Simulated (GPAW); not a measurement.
**Near-edge structure at the Ag L₃ edge of KAgF3 (Cmmm)**

How does the Ag L₃ edge of KAgF3 (Cmmm) move when the bonds are compressed or stretched?

Main program and level: GPAW 26.7.0; X-ray absorption from dipole matrix elements to empty bands, plane-wave PAW PBE.

### Step 1. Starting point

The structure is orthorhombic, space group Cmmm (No. 65). Conventional cell: a = 6.186 Å, b = 6.270 Å, c = 4.150 Å, α = 90.00°, β = 90.00°, γ = 90.00°. Nearest to Ag lie 6 F at 2.08 to 2.20 Å. Nearest to K lie 12 F at 3.03 to 3.13 Å. Nearest to F lie 2 Ag at 2.08 Å and 4 K at 3.09 to 3.13 Å. F has 2 Ag at 2.20 Å and 4 K at 3.03 Å nearest. Farther neighbours and most contacts between anions are not listed.

As a file:

```xyz
5
Lattice="3.0930 -3.1350 0.0000 3.0930 3.1350 0.0000 0.0000 0.0000 4.1500" Properties=species:S:1:pos:R:3 pbc="T T T"
Ag    3.0930    0.0000    0.0000
K     0.0000    0.0000    2.0750
F     3.0930    0.0000    2.0750
F     1.5465    1.5675    0.0000
F     1.5465   -1.5675    0.0000
```

### Step 2. Ground state of the crystal

A plain self-consistent run shows whether there is a gap, which decides the set-up of the core-hole run.

scf.py reads:

```python
import numpy as np
from ase import Atoms
from ase.parallel import parprint, paropen
from gpaw import GPAW, PW, FermiDirac, Mixer, MixerDif, setup_paths
from gpaw.test import gen
setup_paths.insert(0, '.')
gen('Ag', name='nch2p', xcname='PBE', corehole=(2, 1, 0), write_xml=True)
from gpaw.mpi import world
world.barrier()

atoms = Atoms('AgKF3',
    cell=[[3.093, -3.135, 0],
     [3.093, 3.135, 0],
     [0, 0, 4.15]],
    scaled_positions=[[0.5, 0.5, 0],
     [0, 0, 0.5],
     [0.5, 0.5, 0.5],
     [0, 0.5, 0],
     [0.5, 0, 0]],
    pbc=True)
atoms.calc = calc = GPAW(legacy_gpaw=True, mode=PW(500), xc='PBE', setups={0: 'nch2p'},
    kpts={'size': (6, 6, 6), 'gamma': True}, occupations=FermiDirac(0.05),
    charge=0, mixer=Mixer(0.1, 5, 50), maxiter=150,
    convergence={'density': 0.0001}, txt='scf.txt')
energy = atoms.get_potential_energy() + calc.get_reference_energy()
ef = calc.get_fermi_level()
out = dict(energy=energy, fermi=ef, forces=atoms.get_forces().tolist())
parprint(f'all-electron energy {energy:.4f} eV, Fermi level {ef:.4f} eV')
ev = np.array([[calc.get_eigenvalues(k, s) for k in range(len(calc.get_ibz_k_points()))] for s in range(calc.get_number_of_spins())])
out['homo'], out['lumo'], out['counts'] = ev[ev < ef].max(), ev[ev > ef].min(), sorted(set((ev < ef).sum((0, 2)).tolist()))
out['filled'] = (ev[:, 0] < ef).sum(1).tolist()
import json
with paropen('out.json', 'w') as f:
    json.dump(out, f)
```

Command:

```
$ OMP_NUM_THREADS=1 mpirun -n 2 gpaw python scf.py
```

Numbers of over 12 decimals in the logs are rounded to 6 here.

Log:

```text
Input parameters:
  convergence: {density: 0.0001}
  kpts: {gamma: True,
         size: (6, 6, 6)}
  maxiter: 150
  mixer: {backend: pulay,
          beta: 0.1,
          method: separate,
          nmaxold: 5,
          weight: 50}
  mode: {ecut: 500.0,
         name: pw}
  occupations: {fixmagmom: False,
                name: fermi-dirac,
                width: 0.05}
  setups: {0: nch2p}
  xc: PBE

Initialize ...

[... PAW data sets ...]

Reference energy: -169122.323225  # eV

Spin-paired calculation

[... convergence settings ...]
Symmetries present (total): 8
  [... symmetry matrices ...]

216 k-points: 6 x 6 x 6 Monkhorst-Pack grid + [1/12,1/12,1/12]
52 k-points in the irreducible part of the Brillouin zone
       k-points in crystal coordinates                weights
   0:     0.00000000    0.00000000    0.00000000          1/216
   1:     0.00000000    0.00000000    0.16666667          2/216
   2:     0.00000000    0.00000000    0.33333333          2/216
   3:     0.00000000    0.00000000    0.50000000          1/216
   4:     0.16666667   -0.16666667    0.00000000          2/216
   5:     0.16666667   -0.16666667    0.16666667          4/216
   6:     0.16666667   -0.16666667    0.33333333          4/216
   7:     0.16666667   -0.16666667    0.50000000          2/216
   8:     0.16666667    0.00000000    0.00000000          4/216
   9:     0.16666667    0.00000000    0.16666667          8/216
          ...
  51:     0.50000000    0.50000000    0.50000000          1/216

Wave functions: Plane wave expansion
  Cutoff energy: 500.000 eV
  Number of coefficients (min, max): 2015, 2084
  Pulay-stress correction: 0.000000 eV/Ang^3 (de/decut=0.000000)
  Using FFTW library
  Wavefunction extrapolation:
    Improved wavefunction reuse through dual PAW basis

Occupation numbers: Fermi-Dirac:
  width: 0.0500  # eV

Eigensolver
   Davidson(niter=2)

Densities:
  Coarse grid: 24*24*24 grid
  Fine grid: 48*48*48 grid
  Total Charge: 0.000000

Density mixing:
  Method: separate
  Backend: pulay
  Linear mixing parameter: 0.1
  old densities: 5
  Width of damping distribution: 1.1
  Damping of long wavelength oscillations: 50

[... Hamiltonian set-up ...]
Number of atoms: 5
Number of atomic orbitals: 29
Number of bands in calculation: 29
Number of valence electrons: 47
Bands to converge: occupied

... initialized

Initializing position-dependent things.

Density initialized from atomic densities
Creating initial wave functions:
  29 bands from LCAO basis set

        K      F

            F
               Ag
           F

Atomic positions and initial magnetic moments

Positions:
   0 Ag     3.093000    0.000000    0.000000    ( 0.0000,  0.0000,  0.0000)
   1 K      0.000000    0.000000    2.075000    ( 0.0000,  0.0000,  0.0000)
   2 F      3.093000    0.000000    2.075000    ( 0.0000,  0.0000,  0.0000)
   3 F      1.546500    1.567500    0.000000    ( 0.0000,  0.0000,  0.0000)
   4 F      1.546500   -1.567500    0.000000    ( 0.0000,  0.0000,  0.0000)

Unit cell:
           periodic     x           y           z      points  spacing
  1. axis:    yes    3.093000   -3.135000    0.000000    24     0.1835
  2. axis:    yes    3.093000    3.135000    0.000000    24     0.1835
  3. axis:    yes    0.000000    0.000000    4.150000    24     0.1729

  Lengths:   4.403961   4.403961   4.150000
  Angles:   90.000000  90.000000  90.772764

Effective grid spacing dv^(1/3) = 0.1799

iter:   1   -20.694551
iter:   2   -19.398574   -1.40  -1.31
iter:   3   -18.326278   -0.96  -1.39
iter:   4   -18.300797   -2.63  -1.58
iter:   5   -18.258348   -2.50  -1.75
iter:   6   -18.257713   -2.65  -2.59
iter:   7   -18.253588c  -3.23  -2.56
iter:   8   -18.254399c  -3.61  -2.92
iter:   9   -18.253534c  -3.97  -2.91
iter:  10   -18.253530c  -5.31  -3.55
iter:  11   -18.253500c  -6.01  -3.64
iter:  12   -18.253511c  -6.16  -3.70
iter:  13   -18.253500c  -6.60  -3.82
iter:  14   -18.253485c  -6.75  -3.89
iter:  15   -18.253485c  -7.33  -3.94
iter:  16   -18.253491c  -6.65  -4.08c
iter:  17   -18.253490c  -8.40c -4.70c

Converged after 17 iterations.

Dipole moment: (0.000000, -0.000000, -0.000000) |e|*Ang

Energy contributions relative to reference atoms: (reference = -169122.323225)

Kinetic:        +26.498099
Potential:      -25.099602
External:        +0.000000
XC:             -19.718683
Entropy (-ST):   -0.011254
Local:           +0.072322
SIC:             +0.000000
--------------------------
Free energy:    -18.259117
Extrapolated:   -18.253490

Showing only first 2 kpts
 Kpt  Band  Eigenvalues  Occupancy
  0    21     -0.55521    2.00000
  0    22     -0.09299    2.00000
  0    23     -0.07049    2.00000
  0    24      5.26762    0.00000

  1    21     -0.14954    2.00000
  1    22     -0.06883    2.00000
  1    23      0.65006    2.00000
  1    24      5.75662    0.00000

Fermi level: 2.40600

No gap
No difference between direct/indirect transitions

Forces in eV/Ang:
  0 Ag    0.00000    0.00000    0.00000
  1 K    -0.00000    0.00000    0.00000
  2 F     0.00000    0.00000    0.00000
  3 F     0.00000    0.00000    0.00000
  4 F     0.00000    0.00000    0.00000
Scalar-relativistic atomic PBE calculation for Ag (Silver, Z=47)
Core hole in 2p state (2p occupation: 6.0)
750 radial gridpoints.
|------------------------------------------------|
|------------------------------------------------|
[... the atom generator's iteration count ...]

Energy contributions:
-------------------------
Kinetic:    +5516.585428
XC:          -149.054870
Potential: -10681.402756
-------------------------
Total:      -5313.872198

state      eigenvalue         ekin         rmax
-----------------------------------------------
1s^2.0 :  -929.931437  1181.756001        0.020
2s^2.0 :  -136.960318   243.408715        0.114
2p^6.0 :  -122.941722   232.206907        0.091
3s^2.0 :   -25.108716    67.610154        0.333
3p^6.0 :   -20.489345    62.715017        0.326
3d^10.0:   -13.174509    56.521016        0.274
4s^2.0 :    -3.489907    16.935971        0.823
4p^6.0 :    -2.152673    14.016611        0.877
4d^10.0:    -0.273619     7.693381        1.036
5s^1.0 :    -0.161719     1.388560        2.503
5p^0.0 :    -0.027117     0.431615        3.860
-----------------------------------------------
(units: Bohr and Hartree)

Generating PAW setup
Kinetic energy of the core from tauc = 5489.147069118633
Cutoffs:
rc(s)=2.430
rc(p)=2.510
rc(d)=2.230
rc(vbar)=2.460
rc(comp)=2.370
rc(nct)=2.510

Kinetic energy of the core states: 5354.163393
Charge: 0.0
Core electrons: 30.0
Valence electrons: 17.0
Pseudo-core charge: 0.068819
Shape function alpha=1.780
Pseudo-electron charge 6.150560
state    eigenvalue         norm
--------------------------------
5s(1) :    -0.161719     1.050490
*s    :     0.838281
4p(6) :    -2.152673     0.097467
5p(0) :    -0.027117     1.000444
4d(10):    -0.273619     0.444645
*d    :     0.726381
--------------------------------

Diagonalizing with gridspacing h=0.050

state   all-electron     PAW
-------------------------------
5s:      -0.161719    -0.161848
4p:      -2.152673    -2.153187
4d:      -0.273619    -0.274436
*f:                    0.069174
-------------------------------
all-electron energy -169140.5767 eV, Fermi level 2.4060 eV
```

Run time: 42 s. Hardware: 2 MPI ranks of Arm Neoverse V1, shared host; peak memory 0.23 GiB.

The mesh shows no gap, so the system is treated as a metal and the core electron is put at the Fermi level (neutral cell).

### Step 3. Supercell without a hole, the energy reference

The photon energy needs a difference of total energies, so the cell and mesh of the coming hole run are first run without a hole.

scf.py, as its differences from that of step 2:

```diff
@@ -10,14 +10,19 @@
 
-atoms = Atoms('AgKF3',
-    cell=[[3.093, -3.135, 0],
-     [3.093, 3.135, 0],
-     [0, 0, 4.15]],
-    scaled_positions=[[0.5, 0.5, 0],
-     [0, 0, 0.5],
-     [0.5, 0.5, 0.5],
-     [0, 0.5, 0],
-     [0.5, 0, 0]],
+atoms = Atoms('Ag2K2F6',
+    cell=[[3.093, -3.135, 4.15],
+     [3.093, 3.135, 4.15],
+     [-3.093, -3.135, 4.15]],
+    scaled_positions=[[0.5, 0, 0.5],
+     [0.5, 0.5, 0],
+     [0, 0.25, 0.25],
+     [0, 0.75, 0.75],
+     [0.5, 0.25, 0.75],
+     [0.5, 0.75, 0.25],
+     [0, 0.25, 0.75],
+     [0, 0.75, 0.25],
+     [0.5, 0.75, 0.75],
+     [0.5, 0.25, 0.25]],
     pbc=True)
 atoms.calc = calc = GPAW(legacy_gpaw=True, mode=PW(500), xc='PBE', setups={0: 'nch2p'},
-    kpts={'size': (6, 6, 6), 'gamma': True}, occupations=FermiDirac(0.05),
+    kpts={'size': (4, 4, 4), 'gamma': True}, occupations=FermiDirac(0.1),
     charge=0, mixer=Mixer(0.1, 5, 50), maxiter=150,
```

Log:

```text
Input parameters:
  convergence: {density: 0.0001}
  kpts: {gamma: True,
         size: (4, 4, 4)}
  maxiter: 150
  mixer: {backend: pulay,
          beta: 0.1,
          method: separate,
          nmaxold: 5,
          weight: 50}
  mode: {ecut: 500.0,
         name: pw}
  occupations: {fixmagmom: False,
                name: fermi-dirac,
                width: 0.1}
  setups: {0: nch2p}
  xc: PBE

Initialize ...

[...]
*s    :     0.838281
4p(6) :    -2.152673     0.097467
5p(0) :    -0.027117     1.000444
4d(10):    -0.273619     0.444645
*d    :     0.726381
--------------------------------

Diagonalizing with gridspacing h=0.050

state   all-electron     PAW
-------------------------------
5s:      -0.161719    -0.161848
4p:      -2.152673    -2.153187
4d:      -0.273619    -0.274436
*f:                    0.069174
-------------------------------
all-electron energy -338281.1860 eV, Fermi level 2.3971 eV
[key lines of the parts left out:]
Converged after 15 iterations.
Dipole moment: (-0.000000, 0.000000, -0.000000) |e|*Ang
Free energy:    -36.579612
Fermi level: 2.39710
```

The job ended after 55 s (2 MPI ranks; peak memory 0.3 GiB; 1.8 min of CPU time).

Reference energy: -338281.186 eV with the cores included.

[end of part 1 of 3]

[Banner, clock and machine lines of the logs are left out without a mark of their own.]

[Logs are printed without paths, hosts, clocks, repeated set-up lines and the standing remarks that a program may print on its own settings, such as how far it seeks lower states.]

[Hosts, paths, dates, database ids (printed as entryN), source tags and the programs' standing remarks are cut or masked in the printed files.]

[Lists of maxima count a maximum above −3 eV only where it reaches 4 % of the highest in the window and stands out from its surroundings by 2 % of it (1.5 % where it reaches 55 %); shoulders and weaker maxima are passed over, and of the rest the first, up to two pre-edge ones and the few strongest are named.]
